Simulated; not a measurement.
**V_Zn (−1) in a 40-atom cell of KZnF3 (Pm-3m)**

How does the lattice of KZnF3 (Pm-3m) respond to V_Zn at charge −1, and which states lie at the filling edge? The model is a cell of 40 host atoms with 1 Zn taken out.

Main program and level: unnamed code; plane-wave PAW DFT, PBEsol, PBE and r2SCAN; relaxation and single points of a defect supercell at fixed charge in a uniform background.

### 1. Set-up

The cell holds 39 atoms: 8 K, 7 Zn and 24 F. Its edges and angles: a = 8.104 Å, b = 8.104 Å, c = 8.104 Å, α = 90.0°, β = 90.0°, γ = 90.0°. It derives from KZnF3 (space group Pm-3m). Nearest the centre at fractional (0.750, 0.250, 0.250): F22 at 2.03 Å, F29 at 2.03 Å, F23 at 2.03 Å, F24 at 2.03 Å, F33 at 2.03 Å, F3 at 2.03 Å, K30 at 3.51 Å, K21 at 3.51 Å. The cell carries charge −1.

Screening for the image-charge correction: ε∞ = 2.43, ε0 = 9.94, computed on the host (DFPT, PBEsol).

The cell's shortest repeat is 8.1 Å.

Spin is on, and the cell's moment is fixed at 1 μB.

### 2. Geometry, PBEsol

Each atom starts 0.03 Å or so off its site in a random direction: a symmetric start keeps its symmetry, and would miss off-centre moves and Jahn–Teller distortions. Forces are taken at one point at (¼, ¼, ¼). The cell holds 1 electron more than the neutral one, with a uniform background that keeps it neutral on the whole. The electron count is odd, so at least one spin is unpaired; this run locks the moment at 1 μB.

A first try with fixed occupations did not converge (100 cycles in all, 75 s). This run has a Fermi–Dirac width of 0.01 eV.

Contents of qm1_M1.relax_smeared/input.yaml:

```yaml
crystal:
  lattice:
    - [8.10382899, 0.0, 0.0]
    - [0.0, 8.10382899, 0.0]
    - [0.0, 0.0, 8.10382899]
  atoms:
    - { symbol: K, position: [0.0, 0.0, 0.0] }
    - { symbol: Zn, position: [0.25, 0.25, 0.25] }
    - { symbol: F, position: [0.0, 0.25, 0.25] }
    - { symbol: F, position: [0.25, 0.0, 0.25] }
    - { symbol: F, position: [0.25, 0.25, 0.0] }
    - { symbol: K, position: [0.0, 0.0, 0.5] }
    - { symbol: Zn, position: [0.25, 0.25, 0.75] }
    - { symbol: F, position: [0.0, 0.25, 0.75] }
    - { symbol: F, position: [0.25, 0.0, 0.75] }
    - { symbol: F, position: [0.25, 0.25, 0.5] }
    - { symbol: K, position: [0.0, 0.5, 0.0] }
    - { symbol: Zn, position: [0.25, 0.75, 0.25] }
    - { symbol: F, position: [0.0, 0.75, 0.25] }
    - { symbol: F, position: [0.25, 0.5, 0.25] }
    - { symbol: F, position: [0.25, 0.75, 0.0] }
    - { symbol: K, position: [0.0, 0.5, 0.5] }
    - { symbol: Zn, position: [0.25, 0.75, 0.75] }
    - { symbol: F, position: [0.0, 0.75, 0.75] }
    - { symbol: F, position: [0.25, 0.5, 0.75] }
    - { symbol: F, position: [0.25, 0.75, 0.5] }
    - { symbol: K, position: [0.5, 0.0, 0.0] }
    - { symbol: F, position: [0.5, 0.25, 0.25] }
    - { symbol: F, position: [0.75, 0.0, 0.25] }
    - { symbol: F, position: [0.75, 0.25, 0.0] }
    - { symbol: K, position: [0.5, 0.0, 0.5] }
    - { symbol: Zn, position: [0.75, 0.25, 0.75] }
    - { symbol: F, position: [0.5, 0.25, 0.75] }
    - { symbol: F, position: [0.75, 0.0, 0.75] }
    - { symbol: F, position: [0.75, 0.25, 0.5] }
    - { symbol: K, position: [0.5, 0.5, 0.0] }
    - { symbol: Zn, position: [0.75, 0.75, 0.25] }
    - { symbol: F, position: [0.5, 0.75, 0.25] }
    - { symbol: F, position: [0.75, 0.5, 0.25] }
    - { symbol: F, position: [0.75, 0.75, 0.0] }
    - { symbol: K, position: [0.5, 0.5, 0.5] }
    - { symbol: Zn, position: [0.75, 0.75, 0.75] }
    - { symbol: F, position: [0.5, 0.75, 0.75] }
    - { symbol: F, position: [0.75, 0.5, 0.75] }
    - { symbol: F, position: [0.75, 0.75, 0.5] }
  host:
    repeats: [2, 2, 2]
    atoms:
      - { symbol: K, position: [0.0, 0.0, 0.0] }
      - { symbol: Zn, position: [0.5, 0.5, 0.5] }
      - { symbol: F, position: [0.0, 0.5, 0.5] }
      - { symbol: F, position: [0.5, 0.0, 0.5] }
      - { symbol: F, position: [0.5, 0.5, 0.0] }
total_charge: -1
basis:
  ecutwfc: 420
  xc_grid: 2
hamiltonian:
  xc: pbesol
kpoints:
  mp_grid: { grid: [1, 1, 1], shift: [0.25, 0.25, 0.25] }
magnetization:
  spin_polarized: true
  initial_magnetization: 1
  spin_locking: { lock_magnetization: hard }
scf:
  occupations: { method: fermi_dirac, width: 0.01 }
  max_iter: 100
output:
  forces: true
  charged_corrections:
    epsilon: 2.43
    static_epsilon: 9.94
    defect_position: [0.75, 0.25, 0.25]
relax:
  f_tol: 0.03
  max_steps: 80
  random_displacement: { amplitude: 0.03, seed: 3602 }
checkpoint:
  write: "../qm1_M1.relax_smeared.run"
  compress: false
  write_wavefunctions: true
  write_every: 100000
```

Started as:

```bash
$ dft run input.yaml --threads 4 --pin off --max-ram 6594MiB --backend cpu --events-out ev --progress --plain --runs-dir out
```

Numbers of over 12 decimals in the logs are rounded to 6 here.

Log:

```text
[... repeated set-up lines and file paths are left out, and long positions are rounded to six places ...]
Engine: dft, aarch64-unknown-linux-gnu
Pseudopotentials: kind: paw
Pseudopotential: K, paw, valence charge 9, recommended cutoff 420 eV (normal), K.paw
Pseudopotential: Zn, paw, valence charge 12, recommended cutoff 420 eV (normal), Zn.paw
Pseudopotential: F, paw, valence charge 7, recommended cutoff 420 eV (normal), F.paw
Functional definition: PBEsol
  exchange = pbesol_x
  correlation = pbesol_c
Crystal: 39 atoms, lattice volume = 532.195 Å³
Basis set: ecut = 420 eV, 10395 PW (Γ), exchange–correlation on 120×120×120 points (8 copies of the dense FFT grid, shifted against one another)
Bands: 202, of which v1, the nominal top of the filled ones, is band 163 counted from 1 (162 counted from 0)
Symmetry: 1 space group operations
k-points: 1
Non-local potential: K, projectors of the file, l = 0: 3, l = 1: 2, l = 2: 2
Non-local potential: Zn, projectors of the file, l = 0: 2, l = 1: 2, l = 2: 3, l = 3: 1
Non-local potential: F, projectors of the file, l = 0: 2, l = 1: 2, l = 2: 1
PAW form: soft (Blöchl's): semilocal exchange-correlation on the pseudo side does not see the compensation charge
PAW frozen core: K, regenerated for the run's functional, and the local potential with it (the file was generated under x = pbe(κ = 0.804, μ = 0.219515), c = pbe(β = 0.066725))
PAW frozen core: Zn, regenerated for the run's functional, and the local potential with it (the file was generated under x = pbe(κ = 0.804, μ = 0.219515), c = pbe(β = 0.066725))
PAW frozen core: F, regenerated for the run's functional, and the local potential with it (the file was generated under x = pbe(κ = 0.804, μ = 0.219515), c = pbe(β = 0.066725))
PAW one-centre angular grid: K, 110 points (default); XC on 64 Gauss nodes
PAW one-centre angular grid: Zn, 590 points (default); XC on 64 Gauss nodes
PAW one-centre angular grid: F, 110 points (default); XC on 64 Gauss nodes
Initial density: superposition of atomic densities (chi_scale 0.1, normalization cell, long waves kept (reshape's long-wave potential 0.36 eV rms))
Starting moments: Σ|m| = 1 μB on 39 of 39 sites
Initial wavefunctions: pseudopotential atomic-orbital guess
Functional: x = pbesol(κ = 0.804, μ = 0.123457), c = pbesol(β = 0.046)
SCF iter   1: F=—  HF=-54377.323021 eV  |F-HF|=—  |Δ(HF+E_count)|=         —  Δρ=9.80e-2 (↑9.31e-2 ↓9.80e-2)  dr2=1.52e2  dr2_m=2.71e-1  M=1.000 μB ∫|m|=1.064 μB  β_m=0.30  ethr=3.10e-3  ⟨swp⟩=6.0  Hψ=1558  notcnv=0  defer=52
preconditioner: auto → Resta (q_TF=auto, 2.513 Å⁻¹)  ε∞=4.5  [insulator: Δε(μ)=0.036 eV  Ē_g=15.179 eV  σ=0.010 eV  W_gap=0.71  n_scr=146 (ndim 8)  ℏωp=28.3 eV  f_vac=0.010  D(μ)=25.07/eV (n_scr^D=250)  ε∞_Penn≈4.5]
spin=Collinear: Resta preconditioning applied to the charge; magnetization (m = ρ↑ − ρ↓) channel mixes plain (no charge-response kernel on spin).
SCF iter   2: F=—  HF=-54340.056290 eV  |F-HF|=—  |Δ(HF+E_count)|=    3.73e1  Δρ=3.98e-2 (↑3.50e-2 ↓3.98e-2)  dr2=2.77e1  dr2_m=3.08e-1  M=1.000 μB ∫|m|=1.070 μB  β_m=0.37  ethr=3.10e-3  ⟨swp⟩=3.0  Hψ=792  notcnv=0  defer=70
SCF iter   3: F=—  HF=-54332.025053 eV  |F-HF|=—  |Δ(HF+E_count)|=    8.03e0  Δρ=2.54e-2 (↑1.55e-2 ↓2.54e-2)  dr2=8.32e0  dr2_m=3.75e-1  M=1.000 μB ∫|m|=1.102 μB  β_m=0.44  ethr=3.10e-3  ⟨swp⟩=2.0  Hψ=748  notcnv=0  defer=70
SCF iter   4: F=—  HF=-54329.942119 eV  |F-HF|=—  |Δ(HF+E_count)|=    2.08e0  Δρ=1.80e-2 (↑9.34e-3 ↓1.80e-2)  dr2=3.73e0  dr2_m=2.05e-1  M=1.000 μB ∫|m|=1.102 μB  β_m=0.44  ethr=2.56e-3  ⟨swp⟩=3.0  Hψ=760  notcnv=0  defer=64
SCF iter   5: F=—  HF=-54329.004425 eV  |F-HF|=—  |Δ(HF+E_count)|=   9.38e-1  Δρ=1.29e-2 (↑4.37e-3 ↓1.29e-2)  dr2=1.30e0  dr2_m=1.72e-1  M=1.000 μB ∫|m|=1.109 μB  β_m=0.46  ethr=1.15e-3  ⟨swp⟩=3.0  Hψ=628  notcnv=0  defer=64
SCF iter   6: F=—  HF=-54328.996899 eV  |F-HF|=—  |Δ(HF+E_count)|=   7.53e-3  Δρ=1.24e-2 (↑3.32e-3 ↓1.24e-2)  dr2=1.07e0  dr2_m=1.63e-1  M=1.000 μB ∫|m|=1.118 μB  β_m=0.48  ethr=4.01e-4  ⟨swp⟩=2.0  Hψ=694  notcnv=0  defer=64
SCF iter   7: F=—  HF=-54329.011095 eV  |F-HF|=—  |Δ(HF+E_count)|=   1.42e-2  Δρ=1.56e-2 (↑2.75e-3 ↓1.56e-2)  dr2=1.51e0  dr2_m=2.55e-1  M=1.000 μB ∫|m|=1.121 μB  β_m=0.36  ethr=3.30e-4  ⟨swp⟩=3.0  Hψ=511  notcnv=0  defer=64
SCF iter   8: F=—  HF=-54328.886885 eV  |F-HF|=—  |Δ(HF+E_count)|=   1.24e-1  Δρ=5.89e-3 (↑1.42e-3 ↓5.89e-3)  dr2=2.31e-1  dr2_m=3.76e-2  M=1.000 μB ∫|m|=1.092 μB  β_m=0.43  ethr=3.30e-4  ⟨swp⟩=2.0  Hψ=477  notcnv=0  defer=64
SCF iter   9: F=—  HF=-54328.884221 eV  |F-HF|=—  |Δ(HF+E_count)|=   2.66e-3  Δρ=8.27e-3 (↑1.06e-3 ↓8.27e-3)  dr2=4.06e-1  dr2_m=8.45e-2  M=1.000 μB ∫|m|=1.101 μB  β_m=0.39  ethr=7.10e-5  ⟨swp⟩=2.5  Hψ=509  notcnv=0  defer=64
SCF iter  10: F=—  HF=-54328.875196 eV  |F-HF|=—  |Δ(HF+E_count)|=   9.03e-3  Δρ=5.93e-3 (↑5.16e-4 ↓5.93e-3)  dr2=2.14e-1  dr2_m=4.22e-2  M=1.000 μB ∫|m|=1.096 μB  β_m=0.51  ethr=7.10e-5  ⟨swp⟩=1.5  Hψ=341  notcnv=0  defer=64
SCF iter  11: F=—  HF=-54328.872409 eV  |F-HF|=—  |Δ(HF+E_count)|=   2.79e-3  Δρ=3.96e-3 (↑3.43e-4 ↓3.96e-3)  dr2=9.27e-2  dr2_m=1.86e-2  M=1.000 μB ∫|m|=1.093 μB  β_m=0.39  ethr=6.57e-5  ⟨swp⟩=2.0  Hψ=345  notcnv=0  defer=64
SCF iter  12: F=—  HF=-54328.871129 eV  |F-HF|=—  |Δ(HF+E_count)|=   1.28e-3  Δρ=2.81e-3 (↑1.95e-4 ↓2.81e-3)  dr2=4.47e-2  dr2_m=9.58e-3  M=1.000 μB ∫|m|=1.092 μB  β_m=0.68  ethr=2.85e-5  ⟨swp⟩=1.0  Hψ=340  notcnv=0  defer=64
SCF iter  13: F=—  HF=-54328.870955 eV  |F-HF|=—  |Δ(HF+E_count)|=   1.74e-4  Δρ=1.55e-3 (↑2.20e-4 ↓1.55e-3)  dr2=1.52e-2  dr2_m=2.62e-3  M=1.000 μB ∫|m|=1.090 μB  β_m=0.54  ethr=1.38e-5  ⟨swp⟩=2.0  Hψ=346  notcnv=0  defer=64
SCF iter  14: F=—  HF=-54328.871489 eV  |F-HF|=—  |Δ(HF+E_count)|=   5.34e-4  Δρ=9.30e-4 (↑9.62e-5 ↓9.30e-4)  dr2=4.81e-3  dr2_m=1.03e-3  M=1.000 μB ∫|m|=1.090 μB  β_m=0.44  ethr=4.66e-6  ⟨swp⟩=2.0  Hψ=430  notcnv=0  defer=64
SCF iter  15: F=—  HF=-54328.871421 eV  |F-HF|=—  |Δ(HF+E_count)|=   6.78e-5  Δρ=8.07e-4 (↑3.92e-5 ↓8.07e-4)  dr2=3.56e-3  dr2_m=8.03e-4  M=1.000 μB ∫|m|=1.090 μB  β_m=0.52  ethr=1.48e-6  ⟨swp⟩=1.0  Hψ=403  notcnv=0  defer=64
SCF iter  16: F=—  HF=-54328.871355 eV  |F-HF|=—  |Δ(HF+E_count)|=   6.60e-5  Δρ=1.48e-4 (↑2.29e-5 ↓1.48e-4)  dr2=1.21e-4  dr2_m=2.50e-5  M=1.000 μB ∫|m|=1.090 μB  β_m=0.50  ethr=1.09e-6  ⟨swp⟩=1.0  Hψ=340  notcnv=0  defer=64
SCF iter  17: F=—  HF=-54328.871357 eV  |F-HF|=—  |Δ(HF+E_count)|=   2.32e-6  Δρ=1.58e-4 (↑1.35e-5 ↓1.58e-4)  dr2=1.53e-4  dr2_m=2.91e-5  M=1.000 μB ∫|m|=1.090 μB  β_m=0.50  ethr=3.74e-8  ⟨swp⟩=2.0  Hψ=376  notcnv=0  defer=64
[...]
relax step   4: F+E_penalty+E_count = -54330.37099112 eV  Δ(F+E_penalty+E_count) = -4.542e-3 eV  max|allowed force component| = 1.259e-2 eV/Å  Δτ_max = 0.0150 Å  (15 SCF iters, accepted)
NSCF: frozen V_eff on 1 k-points
the band table was solved once a step of the walk had ended and its energy, with any forces and stress, was formed, with the checks that follow a solve (1621 applications of the Hamiltonian). They found nothing against the state; [...]
SCF converged after 15 iterations
Stability checked in part: among states of this total moment the steps that led to this state did not find it unstable. No probe was made; neither looks for a lower state of another moment (fixed_total_moment; see scf.lower_state_search)
Magnetization: 1.0000 μB (163.0000 up, 162.0000 down)
Absolute magnetization: 1.0918 μB (∫|ρ↑−ρ↓|, with the PAW one-centre terms)
Spin contamination: 0.0004 ħ² per cell (⟨S²⟩ above its minimum at these occupations)
Per-site moments (μB) at R_I (Å): [(-0.000285853, 1.125394), (0.088375, 0.770947), (0.057764, 0.771036), [... 36 left out ...]
Free energy (F): -54330.370991 eV
Harris-Foulkes:  -54330.370991 eV  (|F-HF|=3.09e-8)
Internal energy: -54330.357129 eV  (E = F + TS)
E sigma→0 (E₀):  -54330.364060 eV
Entropy (-TS):   -0.013862 eV (-0.355 meV/atom)
Fermi energy:    3.497168 (↑ 5.971072, ↓ 3.497168) eV
--- Per-component energies (eV) ---
  E_band       = -1397.832705
  E_kinetic    = 7908.707900
  E_local      = -31685.181383  (includes V_loc(G=0)·N_el)
  E_nonlocal   = 6246.273030
  E_hartree    = 12455.969410
  E_xc         = -3906.835132
  E_vxc        = -4115.027312  (∫ρ·V_xc dr)
  E_paw        = -23324.910210  (= ΣΔE_a)
  E_vpaw       = -4664.590985  (= ΣTr[D̂ρ^β])
  E_aug_tail   = 0.045881  (compensation charges beyond the density's cutoff)
  E_ewald      = -22031.889814
  E_core_change = 7.463189  (= ΣΔE_core)
  E_smearing   = -0.013862  (= −TS)
  E_closure    = -0.000000  (closes the sum)
  E_deformation_potential = -13.159685  (in the stress; not in F)
  Σ components = -54330.370991   (vs F -54330.370991, Δ=0.00e0)
--- Forces (eV/Å), atoms counted from 1 ---
  atom   1  K      0.01094234    -0.00634557    -0.00644693
  atom   2  Zn    -0.00154184    -0.00119926     0.00553520
  atom   3  F     -0.00548406    -0.00076820    -0.00221455
  atom   4  F      0.00022113    -0.01011397     0.00206940
  atom   5  F      0.00178936     0.00221914    -0.01211409
  atom   6  K      0.00983135    -0.00623424     0.00526100
  atom   7  Zn     0.00418556     0.00499565     0.00466302
  atom   8  F      0.00071232    -0.00116915    -0.00308809
  atom   9  F     -0.00206958    -0.00951460     0.00134491
  atom  10  F     -0.00051049     0.00163577     0.00612370
  atom  11  K      0.00866411     0.00526675    -0.00539165
  atom  12  Zn     0.00579364     0.00105845    -0.00244823
  atom  13  F      0.00418153    -0.00377828    -0.00145811
  atom  14  F     -0.00350943     0.00800444     0.00028669
  atom  15  F     -0.00135195     0.00168975     0.00114685
  atom  16  K      0.00731970     0.00251591     0.00546165
  atom  17  Zn     0.00659200    -0.00143109    -0.00581941
  atom  18  F     -0.00447656    -0.00018040     0.00112294
  atom  19  F      0.00113617     0.00617264     0.00180459
  atom  20  F     -0.00150170     0.00120183     0.00468517
  atom  21  K     -0.00625834    -0.00187644    -0.00376456
  atom  22  F      0.00552455     0.00279507    -0.00072328
  atom  23  F      0.00225480     0.00264632    -0.00119717
  atom  24  F     -0.00115229     0.00309792     0.00389965
  atom  25  K     -0.01036524    -0.00546267     0.00907861
  atom  26  Zn    -0.00200441    -0.01017285     0.00131207
  atom  27  F     -0.00301497    -0.00403268    -0.00070538
  atom  28  F      0.00349274    -0.00358937    -0.00165199
  atom  29  F     -0.00180861     0.00263540    -0.00341776
  atom  30  K     -0.01096695     0.00568084    -0.00663484
  atom  31  Zn    -0.01080722    -0.00398323     0.00165359
  atom  32  F      0.00010670     0.00136606     0.00059638
  atom  33  F      0.00104770     0.00006238    -0.00132234
  atom  34  F      0.00258754     0.00258911    -0.01003020
  atom  35  K     -0.00986135     0.00307063     0.00365604
  atom  36  Zn    -0.00219905    -0.00289735     0.00555142
  atom  37  F      0.00077047     0.00193704     0.00088439
  atom  38  F      0.00087523     0.01258545    -0.00347856
  atom  39  F      0.00084456    -0.00047892     0.00576921
  max |Σ_I F_I| component: 1.05e-5 eV/Å
--- Charged-cell corrections in eV (Makov–Payne, q = -1.000 e, ε = 9.940) ---
  F (periodic)     = -54330.370991  (uncorrected; the corrections below are reported, never added to it)
  E_corr1          = +0.253600  (monopole, q²α_M/2εL)
  F Makov-Payne    = -54330.117391  (F + E_corr1; no measured alignment; for a localised charge, not one spread in a band: unchecked)
  no potential alignment in this run, which stands beside a crystal: run the host's input off dft write-host-input, and read the two finished runs by dft place-levels (neither reads a slab, a wire or a sheet, whose cell leaves a vacuum)
--- Band table (eV) ---
  k-point 0 ↑: bands = ["-23.2744", "-23.2575", "-23.2572", "-23.2533", [... 194 left out ...] "14.6963", "14.6991", "14.7436", "14.7641"]
  k-point 0 ↓: bands = ["-23.2745", "-23.2577", "-23.2574", "-23.2536", [... 194 left out ...] "14.6984", "14.7012", "14.7508", "14.7669"]
--- Relaxed structure (4 steps of the walk, 4 accepted, 0 SCFs on fresh bases) ---
  F+E_penalty+E_count = -54330.37099112 eV   max|allowed force component| = 1.259e-2 eV/Å
  atoms:
    - { symbol: K, position: [-0.012830, 0.011997, 0.013113] }
    - { symbol: Zn, position: [0.250212, 0.249148, 0.250211] }
    - { symbol: F, position: [0.019561, 0.249900, 0.251051] }
    - { symbol: F, position: [0.249998, -0.004448, 0.250686] }
    - { symbol: F, position: [0.249891, 0.249055, -0.003253] }
    - { symbol: K, position: [-0.012549, 0.011990, 0.487796] }
    - { symbol: Zn, position: [0.250106, 0.249060, 0.750238] }
    - { symbol: F, position: [0.003806, 0.250112, 0.750617] }
    - { symbol: F, position: [0.248883, -0.000919, 0.749993] }
    - { symbol: F, position: [0.250317, 0.248857, 0.503851] }
    - { symbol: K, position: [-0.012576, 0.486633, 0.012925] }
    - { symbol: Zn, position: [0.250104, 0.749139, 0.250314] }
    - { symbol: F, position: [0.003807, 0.749507, 0.249982] }
    - { symbol: F, position: [0.250444, 0.502726, 0.249639] }
    - { symbol: F, position: [0.250315, 0.749376, 0.000109] }
    - { symbol: K, position: [-0.012073, 0.487206, 0.488192] }
    - { symbol: Zn, position: [0.250014, 0.749113, 0.750344] }
    - { symbol: F, position: [0.000259, 0.747575, 0.750181] }
    - { symbol: F, position: [0.251279, 0.499144, 0.750255] }
    - { symbol: F, position: [0.249955, 0.748613, 0.500388] }
    - { symbol: K, position: [0.512270, 0.010918, 0.012306] }
    - { symbol: F, position: [0.480838, 0.248401, 0.249728] }
    - { symbol: F, position: [0.749441, -0.020151, 0.249794] }
    - { symbol: F, position: [0.749665, 0.248437, -0.018923] }
    - { symbol: K, position: [0.513045, 0.011745, 0.487440] }
    - { symbol: Zn, position: [0.750139, 0.249294, 0.750409] }
    - { symbol: F, position: [0.496468, 0.248584, 0.750351] }
    - { symbol: F, position: [0.751448, -0.004496, 0.750465] }
    - { symbol: F, position: [0.750846, 0.249579, 0.519757] }
    - { symbol: K, position: [0.513027, 0.486321, 0.013128] }
    - { symbol: Zn, position: [0.750265, 0.749174, 0.250336] }
    - { symbol: F, position: [0.496444, 0.748972, 0.250678] }
    - { symbol: F, position: [0.750778, 0.518467, 0.251117] }
    - { symbol: F, position: [0.750312, 0.748817, -0.003236] }
    - { symbol: K, position: [0.512819, 0.486728, 0.487952] }
    - { symbol: Zn, position: [0.750091, 0.749193, 0.750304] }
    - { symbol: F, position: [0.499907, 0.750555, 0.750269] }
    - { symbol: F, position: [0.748517, 0.502744, 0.750619] }
    - { symbol: F, position: [0.749832, 0.749342, 0.503986] }
```

Wall time 61 s (4 threads of Arm Neoverse V1, shared host); peak memory 1.5 GiB; 4 min of CPU time.

The steps of the relaxation:

```csv
step,energy less that of the first step (eV),largest force component (eV/Å)
1,0.0000,1.7119
2,-1.1993,0.9386
3,-1.4951,0.0782
4,-1.4996,0.0126
```

The atoms that moved most (Å, from the sites as typed, ahead of the random displacement, the mean shift of all atoms taken out):

| atom | dx | dy | dz | length |
| --- | --- | --- | --- | --- |
| K1 | -0.105 | 0.104 | 0.104 | 0.181 |
| K30 | 0.105 | -0.104 | 0.104 | 0.180 |
| K25 | 0.105 | 0.102 | -0.105 | 0.180 |
| K6 | -0.103 | 0.104 | -0.102 | 0.178 |
| K11 | -0.103 | -0.101 | 0.102 | 0.177 |
| K35 | 0.103 | -0.101 | -0.100 | 0.175 |
| K16 | -0.099 | -0.097 | -0.098 | 0.170 |
| K21 | 0.098 | 0.095 | 0.097 | 0.168 |

Final coordinates:

```xyz
39
Lattice="8.1038 0.0000 0.0000 0.0000 8.1038 0.0000 0.0000 0.0000 8.1038" Properties=species:S:1:pos:R:3 pbc="T T T"
K    -0.1040    0.0972    0.1063
Zn    2.0277    2.0190    2.0277
F     0.1585    2.0251    2.0345
F     2.0259   -0.0360    2.0315
F     2.0251    2.0183   -0.0264
K    -0.1017    0.0972    3.9530
Zn    2.0268    2.0183    6.0798
F     0.0308    2.0269    6.0829
F     2.0169   -0.0074    6.0778
F     2.0285    2.0167    4.0831
K    -0.1019    3.9436    0.1047
Zn    2.0268    6.0709    2.0285
F     0.0309    6.0739    2.0258
F     2.0296    4.0740    2.0230
F     2.0285    6.0728    0.0009
K    -0.0978    3.9482    3.9562
Zn    2.0261    6.0707    6.0807
F     0.0021    6.0582    6.0793
F     2.0363    4.0450    6.0799
F     2.0256    6.0666    4.0551
K     4.1514    0.0885    0.0997
F     3.8966    2.0130    2.0238
F     6.0733   -0.1633    2.0243
F     6.0752    2.0133   -0.1533
K     4.1576    0.0952    3.9501
Zn    6.0790    2.0202    6.0812
F     4.0233    2.0145    6.0807
F     6.0896   -0.0364    6.0816
F     6.0847    2.0225    4.2120
K     4.1575    3.9411    0.1064
Zn    6.0800    6.0712    2.0287
F     4.0231    6.0695    2.0315
F     6.0842    4.2016    2.0350
F     6.0804    6.0683   -0.0262
K     4.1558    3.9444    3.9543
Zn    6.0786    6.0713    6.0803
F     4.0512    6.0824    6.0801
F     6.0659    4.0742    6.0829
F     6.0765    6.0725    4.0842
```

The largest force component ends at 0.0126 eV/Å, within the tolerance of 0.03 eV/Å. The energy fell by 1.50 eV, counted from the randomly displaced start.

The atoms nearest to the centre after the run:

```csv
atom,distance (Å)
F33,2.176
F24,2.179
F22,2.181
F3,2.184
F29,2.186
F23,2.189
K30,3.323
K11,3.327
K35,3.331
K1,3.332
K25,3.334
K6,3.337
K16,3.337
K21,3.343
```

(Continued in part 2 of 2.)

[Logs are printed without paths, hosts, clocks, repeated set-up lines and the standing remarks that a program may print on its own settings, such as how far it seeks lower states.]

[Hosts, paths, dates, database ids (printed as entryN), source tags and the programs' standing remarks are cut or masked in the printed files.]

[A defect's name tells the site on which it was built; relaxed atoms can leave that site.]

[For some hosts the program warned that the k-mesh of the response run may be too coarse for force constants and the static dielectric constant; such warnings are not shown here.]
